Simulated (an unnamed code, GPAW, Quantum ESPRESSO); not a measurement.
# SrBi2O6: valence-band photoemission, part 7 of 9

Aim: the valence spectrum of SrBi2O6 from He I to hard X-rays, and which orbitals make each feature.

unnamed code, Quantum ESPRESSO 7.5 and GPAW 26.7.0; DFT, PBE, plane-wave PAW, default files, scalar-relativistic (the session's first sound run).

So far. Step 4 (With PBEsol): At this level the gap is 1.46 eV on the path. Step 5 (The same cell in Quantum ESPRESSO): At this level the gap is 1.44 eV on the k-mesh of the self-consistent run, which can miss the band edges.

## (8) Quantum ESPRESSO: bands

Level of this step: DFT, PBE, plane waves, ultrasoft GBRV pseudopotentials, scalar-relativistic (Quantum ESPRESSO).

The bands are solved at chosen points on the fixed potential.

Contents of bands.in:

```
&control
  calculation = 'bands'
  prefix = 'pes'
  outdir = './tmp'
  pseudo_dir = './pp'
  verbosity = 'high'
/
&system
  ibrav = 0
  nat = 9
  ntyp = 3
  ecutwfc = 40.0
  ecutrho = 200.0
  occupations = 'smearing'
  nbnd = 60
  smearing = 'fd'
  degauss = 0.00147
/
&electrons
  conv_thr = 5.4e-08
  mixing_beta = 0.5
  electron_maxstep = 120
  diago_full_acc = .true.
/
ATOMIC_SPECIES
Bi 208.9804 bi_pbe_v1.uspp.F.UPF
Sr 87.6200 sr_pbe_v1.uspp.F.UPF
O 15.9990 o_pbe_v1.2.uspp.F.UPF
CELL_PARAMETERS angstrom
 5.540600000 0.000000000 0.000000000
 -2.770300000 4.798300352 0.000000000
 0.000000000 0.000000000 5.340000000
ATOMIC_POSITIONS crystal
Bi 0.666666667 0.333333333 0.500000000
Bi 0.333333333 0.666666667 0.500000000
Sr 0.000000000 0.000000000 0.000000000
O 0.627800000 0.627800000 0.723600000
O 0.372200000 0.000000000 0.723600000
O 0.000000000 0.372200000 0.723600000
O 0.372200000 0.372200000 0.276400000
O 0.000000000 0.627800000 0.276400000
O 0.627800000 0.000000000 0.276400000
K_POINTS crystal
93
 0.00000000 0.00000000 0.00000000 1
 0.05000000 0.00000000 0.00000000 1
 0.10000000 0.00000000 0.00000000 1
 0.15000000 0.00000000 0.00000000 1
 0.20000000 0.00000000 0.00000000 1
 0.25000000 0.00000000 0.00000000 1
 ! [... 85 more points ...]
 0.33333300 0.33333300 0.05000000 1
 0.33333300 0.33333300 0.00000000 1
```

Run with:

```sh
$ OMP_NUM_THREADS=1 mpirun -n 4 pw.x -nk 4 -in bands.in > bands.out
```

Log:

```text
[banner, memory and clock lines left out]
Program PWSCF v.7.5 starts

          URL

     Atomic positions and unit cell read from directory:
     ./tmp/pes.save/

     Message from routine setup:
     using ibrav=0 with symmetry is DISCOURAGED, use correct ibrav instead

     G-vector sticks info

     bravais-lattice index     =            0
     lattice parameter (alat)  =      10.4702  a.u.
     unit-cell volume          =     958.0366 (a.u.)^3
     number of atoms/cell      =            9
     number of atomic types    =            3
     number of electrons       =        76.00
     number of Kohn-Sham states=           60
     kinetic-energy cutoff     =      40.0000  Ry
     charge density cutoff     =     200.0000  Ry
     Exchange-correlation= SLA  PW   PBE  PBE
                           (   1   4   3   4   0   0   0)

     celldm(1)=  10.470217  celldm(2)=   0.000000  celldm(3)=   0.000000
     celldm(4)=   0.000000  celldm(5)=   0.000000  celldm(6)=   0.000000

     crystal axes: (cart. coord. in units of alat)
               a(1) = (   1.000000   0.000000   0.000000 )
               a(2) = (  -0.500000   0.866025   0.000000 )
               a(3) = (   0.000000   0.000000   0.963795 )

     reciprocal axes: (cart. coord. in units 2 pi/alat)
               b(1) = (  1.000000  0.577350 -0.000000 )
               b(2) = (  0.000000  1.154701  0.000000 )
               b(3) = (  0.000000 -0.000000  1.037566 )

     PseudoPot. # 1 for Bi read from file:
     ./pp/bi_pbe_v1.uspp.F.UPF
     Pseudo is Ultrasoft + core correction, Zval = 15.0
     Generated by new atomic code, or converted to UPF format
     Using radial grid of  899 points,  6 beta functions with:
                l(1) =   0
                l(2) =   0
                l(3) =   1
                l(4) =   1
                l(5) =   2
                l(6) =   2
     Q(r) pseudized with  6 coefficients,  rinner =    1.000   1.000   1.000
                                                       1.000   1.000

     PseudoPot. # 2 for Sr read from file:
     ./pp/sr_pbe_v1.uspp.F.UPF
     Pseudo is Ultrasoft + core correction, Zval = 10.0
     Generated by new atomic code, or converted to UPF format
     Using radial grid of  883 points,  6 beta functions with:
                l(1) =   0
                l(2) =   0
                l(3) =   1
                l(4) =   1
                l(5) =   2
                l(6) =   2
     Q(r) pseudized with  6 coefficients,  rinner =    1.400   1.400   1.400
                                                       1.400   1.400

     PseudoPot. # 3 for O  read from file:
     ./pp/o_pbe_v1.2.uspp.F.UPF
     Pseudo is Ultrasoft + core correction, Zval =  6.0
     Generated by new atomic code, or converted to UPF format
     Using radial grid of  737 points,  5 beta functions with:
                l(1) =   0
                l(2) =   0
                l(3) =   1
                l(4) =   1
                l(5) =   2
     Q(r) pseudized with  8 coefficients,  rinner =    0.900   0.900   0.900
                                                       0.900   0.900

     atomic species   valence    mass     pseudopotential
     Bi               15.00   208.98040     Bi( 1.00)
     Sr               10.00    87.62000     Sr( 1.00)
     O                 6.00    15.99900     O ( 1.00)

     12 Sym. Ops., with inversion, found

                                    s                        frac. trans.

      isym =  1     identity

 cryst.   s( 1) = (     1          0          0      )
                  (     0          1          0      )
                  (     0          0          1      )

 cart.    s( 1) = (  1.0000000  0.0000000  0.0000000 )
                  (  0.0000000  1.0000000  0.0000000 )
                  (  0.0000000  0.0000000  1.0000000 )

      isym =  2     180 deg rotation - cart. axis [0,1,0]

 cryst.   s( 2) = (    -1          0          0      )
                  (     1          1          0      )
                  (     0          0         -1      )

 cart.    s( 2) = ( -1.0000000 -0.0000000  0.0000000 )
                  (  0.0000000  1.0000000  0.0000000 )
                  (  0.0000000  0.0000000 -1.0000000 )

      isym =  3     120 deg rotation - cryst. axis [0,0,1]

 cryst.   s( 3) = (     0          1          0      )
                  (    -1         -1          0      )
                  (     0          0          1      )

 cart.    s( 3) = ( -0.5000000 -0.8660254  0.0000000 )
                  (  0.8660254 -0.5000000  0.0000000 )
                  (  0.0000000  0.0000000  1.0000000 )

      isym =  4     120 deg rotation - cryst. axis [0,0,-1]

 cryst.   s( 4) = (    -1         -1          0      )
                  (     1          0          0      )
                  (     0          0          1      )

 cart.    s( 4) = ( -0.5000000  0.8660254  0.0000000 )
                  ( -0.8660254 -0.5000000  0.0000000 )
                  (  0.0000000  0.0000000  1.0000000 )

      isym =  5     180 deg rotation - cryst. axis [1,-1,0]

 cryst.   s( 5) = (     0         -1          0      )
[...]
cart.    s( 5) = (  0.5000000 -0.8660254  0.0000000 )
[...]
isym =  6     180 deg rotation - cryst. axis [2,1,0]

 cryst.   s( 6) = (     1          1          0      )
[...]
cart.    s( 6) = (  0.5000000  0.8660254  0.0000000 )
[...]
isym =  7     inversion

 cryst.   s( 7) = (    -1          0          0      )
[...]
cart.    s( 7) = ( -1.0000000  0.0000000  0.0000000 )
[...]
isym =  8     inv. 180 deg rotation - cart. axis [0,1,0]

 cryst.   s( 8) = (     1          0          0      )
[...]
cart.    s( 8) = (  1.0000000  0.0000000  0.0000000 )
[...]
isym =  9     inv. 120 deg rotation - cryst. axis [0,0,1]

 cryst.   s( 9) = (     0         -1          0      )
[...]
cart.    s( 9) = (  0.5000000  0.8660254  0.0000000 )
[...]
isym = 10     inv. 120 deg rotation - cryst. axis [0,0,-1]

 cryst.   s(10) = (     1          1          0      )
[...]
cart.    s(10) = (  0.5000000 -0.8660254  0.0000000 )
[...]
isym = 11     inv. 180 deg rotation - cryst. axis [1,-1,0]

 cryst.   s(11) = (     0          1          0      )
                  (     1          0          0      )
                  (     0          0          1      )

 cart.    s(11) = ( -0.5000000  0.8660254  0.0000000 )
                  (  0.8660254  0.5000000  0.0000000 )
                  (  0.0000000  0.0000000  1.0000000 )

[...]
k(   86) = (   0.3333330   0.3333330   0.3500000), wk =   0.0215054
        k(   87) = (   0.3333330   0.3333330   0.3000000), wk =   0.0215054
        k(   88) = (   0.3333330   0.3333330   0.2500000), wk =   0.0215054
        k(   89) = (   0.3333330   0.3333330   0.2000000), wk =   0.0215054
        k(   90) = (   0.3333330   0.3333330   0.1500000), wk =   0.0215054
        k(   91) = (   0.3333330   0.3333330   0.1000000), wk =   0.0215054
        k(   92) = (   0.3333330   0.3333330   0.0500000), wk =   0.0215054
        k(   93) = (   0.3333330   0.3333330   0.0000000), wk =   0.0215054

     Dense  grid:    45795 G-vectors     FFT dimensions: (  48,  48,  45)

     Smooth grid:    32705 G-vectors     FFT dimensions: (  45,  45,  45)

     Check: negative core charge=   -0.000009

     The potential is recalculated from file :
     ./tmp/pes.save/charge-density

     negative rho (up, down):  1.608E-01 0.000E+00
     Starting wfcs are   55 randomized atomic wfcs +    5 random wfcs

     Band Structure Calculation
     Davidson diagonalization with overlap

     Computing kpt #:     1  of    24 on this pool

     Computing kpt #:     2  of    24 on this pool

     Computing kpt #:     3  of    24 on this pool

     Computing kpt #:     4  of    24 on this pool

     Computing kpt #:     5  of    24 on this pool

     Computing kpt #:     6  of    24 on this pool

     Computing kpt #:     7  of    24 on this pool

     Computing kpt #:     8  of    24 on this pool

     Computing kpt #:     9  of    24 on this pool

     Computing kpt #:    10  of    24 on this pool

     Computing kpt #:    11  of    24 on this pool

     Computing kpt #:    12  of    24 on this pool

     Computing kpt #:    13  of    24 on this pool

     Computing kpt #:    14  of    24 on this pool

     Computing kpt #:    15  of    24 on this pool

     Computing kpt #:    16  of    24 on this pool

     Computing kpt #:    17  of    24 on this pool

     Computing kpt #:    18  of    24 on this pool

     Computing kpt #:    19  of    24 on this pool

     Computing kpt #:    20  of    24 on this pool

     Computing kpt #:    21  of    24 on this pool

     Computing kpt #:    22  of    24 on this pool

     Computing kpt #:    23  of    24 on this pool

     Computing kpt #:    24  of    24 on this pool

     ethr =  7.11E-11,  avg # of iterations = 35.2

     End of band structure calculation

          k = 0.0000 0.0000 0.0000 (  4137 PWs)   bands (ev):

   -25.1681 -15.4447 -15.4447 -15.2432 -15.2432 -14.9608 -14.8806 -14.8806
   -14.8510 -14.8510 -14.7815 -11.8217 -10.0500  -9.6061  -9.6061  -8.8722
    -8.8722  -7.0246  -6.9092  -6.9092  -3.1134  -0.5301   2.4607   2.6015
     2.6015   3.5797   3.5797   5.0068   5.3444   5.4174   5.4174   5.7197
     5.7197   6.0683   6.0683   6.1176   6.1883   6.1883   7.8663   9.8316
    13.0652  14.1793  14.1793  14.2167  15.4833  15.5451  15.5451  15.7418
    15.7418  17.3348  17.8520  17.8520  18.0569  19.2146  19.2146  19.6339
    19.9274  21.4981  21.4981  21.5605

          k = 0.0500 0.0289 0.0000 (  4115 PWs)   bands (ev):

   -25.1681 -15.4504 -15.4469 -15.2402 -15.2371 -14.9611 -14.8841 -14.8829
   -14.8479 -14.8477 -14.7816 -11.8133 -10.0428  -9.6329  -9.6188  -8.8651
    -8.8567  -7.0238  -6.9148  -6.9131  -3.0950  -0.5372   2.4547   2.6092
     2.6124   3.5690   3.6018   5.0227   5.2354   5.4158   5.4996   5.6915
     5.7228   6.0213   6.0424   6.1435   6.1973   6.2104   7.9099   9.8297
    13.0808  14.1603  14.1788  14.2097  15.3824  15.5223  15.5340  15.7638
    15.8796  17.3220  17.8227  17.8348  18.0856  19.1916  19.2245  19.6039
    19.9081  21.3159  21.4884  21.7722

          k = 0.1000 0.0577 0.0000 (  4095 PWs)   bands (ev):

   -25.1680 -15.4656 -15.4531 -15.2320 -15.2211 -14.9623 -14.8925 -14.8879
   -14.8411 -14.8404 -14.7820 -11.7884 -10.0225  -9.7067  -9.6522  -8.8479
[...]
19.8578  21.1526  21.4627  22.0146

          k = 0.1500 0.0866 0.0000 (  4104 PWs)   bands (ev):

[...]
19.8002  21.0367  21.4308  22.2355

          k = 0.2000 0.1155 0.0000 (  4104 PWs)   bands (ev):

[...]
19.7700  20.9561  21.4082  22.4103

          k = 0.2500 0.1443 0.0000 (  4098 PWs)   bands (ev):

[...]
19.7817  20.8923  21.4113  22.3688

          k = 0.3000 0.1732 0.0000 (  4084 PWs)   bands (ev):

[...]
19.8141  20.8239  21.4519  22.1441

          k = 0.3500 0.2021 0.0000 (  4090 PWs)   bands (ev):

[...]
19.8449  20.7280  21.5318  21.9253

          k = 0.4000 0.2309 0.0000 (  4092 PWs)   bands (ev):

[...]
19.8651  20.5886  21.6403  21.7571

          k = 0.4500 0.2598 0.0000 (  4080 PWs)   bands (ev):

[...]
19.8753  20.4242  21.6581  21.7514

          k = 0.5000 0.2887 0.0000 (  4064 PWs)   bands (ev):

[...]
19.8783  20.3340  21.6265  21.8068

          k = 0.4833 0.3175 0.0000 (  4078 PWs)   bands (ev):

[...]
19.8821  20.3513  21.5741  21.8654

          k = 0.4667 0.3464 0.0000 (  4082 PWs)   bands (ev):

[...]
19.8932  20.4003  21.4848  21.9737

          k = 0.4500 0.3753 0.0000 (  4096 PWs)   bands (ev):

[...]
19.9111  20.4737  21.3960  22.0693

          k = 0.4333 0.4041 0.0000 (  4094 PWs)   bands (ev):

[...]
19.9335  20.5629  21.3158  21.9580

          k = 0.4167 0.4330 0.0000 (  4086 PWs)   bands (ev):

[...]
19.9571  20.6593  21.2481  21.8458

[...]
20.0436  21.1415  21.3488  21.3488

          k = 0.0500 0.0289 0.5188 (  4102 PWs)   bands (ev):

[...]
20.1104  21.1280  21.2653  21.3703

          k = 0.1000 0.0577 0.5188 (  4090 PWs)   bands (ev):

[...]
20.2185  21.0468  21.0970  21.4285

          k = 0.1500 0.0866 0.5188 (  4088 PWs)   bands (ev):

[...]
20.2804  20.7617  21.0670  21.5072

          k = 0.2000 0.1155 0.5188 (  4102 PWs)   bands (ev):

[...]
20.2765  20.4721  21.0509  21.5906

          k = 0.2500 0.1443 0.5188 (  4096 PWs)   bands (ev):

[...]
20.2164  20.2262  21.0529  21.6727

          k = 0.3000 0.1732 0.5188 (  4096 PWs)   bands (ev):

[...]
20.0671  20.1223  21.0713  21.7538

          k = 0.3500 0.2021 0.5188 (  4098 PWs)   bands (ev):

[...]
3.1785   3.4558   3.8024   4.6673   5.0778   5.1747   5.5191   5.6723
     5.7034   5.7889   5.9685   6.1098   6.1953   6.2533   9.0281   9.8124
    13.4533  13.9959  14.0459  14.5278  14.7794  15.1371  15.5229  15.8863
    16.5374  17.2990  17.5952  17.8319  17.8842  18.3335  18.6782  19.5262
    20.0201  20.0335  21.1010  21.8321

          k = 0.4000 0.2309 0.5188 (  4102 PWs)   bands (ev):

   -25.1674 -15.5776 -15.5081 -15.1408 -15.0952 -14.9952 -14.9722 -14.8978
   -14.8063 -14.7912 -14.7807 -11.2853 -10.5155  -9.9798  -9.6500  -8.8033
    -8.7802  -7.1607  -6.9929  -6.8982  -2.1680  -1.0396   2.1375   2.8671
     3.2504   3.4529   3.6887   4.7007   5.1011   5.1175   5.5345   5.6554
[... further rows ...]
```

This step gave:

| Item | Value |
| --- | --- |
| gap on the path | 1.503 eV |
| least direct gap on the path | 1.678 eV |
| valence top on path | -0.068 eV |

Electronic bands along the path, in eV, zero at the valence-band maximum; v1 is the highest filled band, c1 the lowest empty one:

| point | v4 | v3 | v2 | v1 | c1 | c2 | c3 |
| --- | --- | --- | --- | --- | --- | --- | --- |
| Γ | -0.36 | -0.31 | -0.24 | -0.24 | 1.44 | 3.40 | 6.63 |
| halfway | -0.50 | -0.24 | -0.21 | -0.08 | 2.17 | 3.33 | 6.99 |
| M | -0.41 | -0.36 | -0.17 | -0.14 | 2.89 | 3.06 | 6.76 |
| halfway | -0.45 | -0.33 | -0.14 | -0.14 | 2.91 | 3.05 | 6.87 |
| K | -0.47 | -0.24 | -0.24 | -0.12 | 2.99 | 2.99 | 7.08 |
| halfway | -0.57 | -0.27 | -0.15 | -0.08 | 2.31 | 3.30 | 7.08 |
| Γ | -0.36 | -0.31 | -0.24 | -0.24 | 1.44 | 3.40 | 6.63 |
| halfway | -0.32 | -0.32 | -0.21 | -0.21 | 1.93 | 3.55 | 6.29 |
| A | -0.41 | -0.41 | -0.12 | -0.12 | 2.34 | 3.70 | 6.00 |
| halfway | -0.52 | -0.40 | -0.20 | -0.15 | 2.49 | 3.53 | 6.65 |
| L | -0.47 | -0.28 | -0.25 | -0.18 | 2.71 | 3.24 | 7.17 |
| halfway | -0.50 | -0.26 | -0.22 | -0.17 | 2.78 | 3.16 | 7.10 |
| H | -0.55 | -0.23 | -0.23 | -0.17 | 2.97 | 2.97 | 6.99 |
| halfway | -0.53 | -0.37 | -0.20 | -0.14 | 2.54 | 3.47 | 6.75 |
| A | -0.41 | -0.41 | -0.12 | -0.12 | 2.34 | 3.70 | 6.00 |
| jump to L | -0.47 | -0.28 | -0.25 | -0.18 | 2.71 | 3.24 | 7.17 |
| halfway | -0.51 | -0.38 | -0.22 | -0.07 | 2.80 | 3.15 | 7.07 |
| M | -0.41 | -0.36 | -0.17 | -0.14 | 2.89 | 3.06 | 6.76 |
| jump to H | -0.55 | -0.23 | -0.23 | -0.17 | 2.97 | 2.97 | 6.99 |
| halfway | -0.40 | -0.27 | -0.14 | -0.14 | 3.04 | 3.04 | 6.82 |
| K | -0.47 | -0.24 | -0.24 | -0.12 | 2.99 | 2.99 | 7.08 |

On this path the gap is indirect, 1.50 eV, with the valence top between L and M and the conduction bottom at Γ. The least direct gap is 1.68 eV.

(Continued in part 8 of 9.)

[Logs are printed without paths, hosts, clocks, repeated set-up lines and the standing remarks that a program may print on its own settings, such as how far it seeks lower states.]

[Hosts, paths, dates, database ids (printed as entryN), source tags and the programs' standing remarks are cut or masked in the printed files.]

[Maps of the electrostatic potential energy from the unnamed code leave out the sawtooth potential of an applied field or a dipole correction, so their vacuum need not be flat; work functions include it.]

[Peak lists hold at most the 14 tallest peaks of each spectrum; further lines can be left out.]
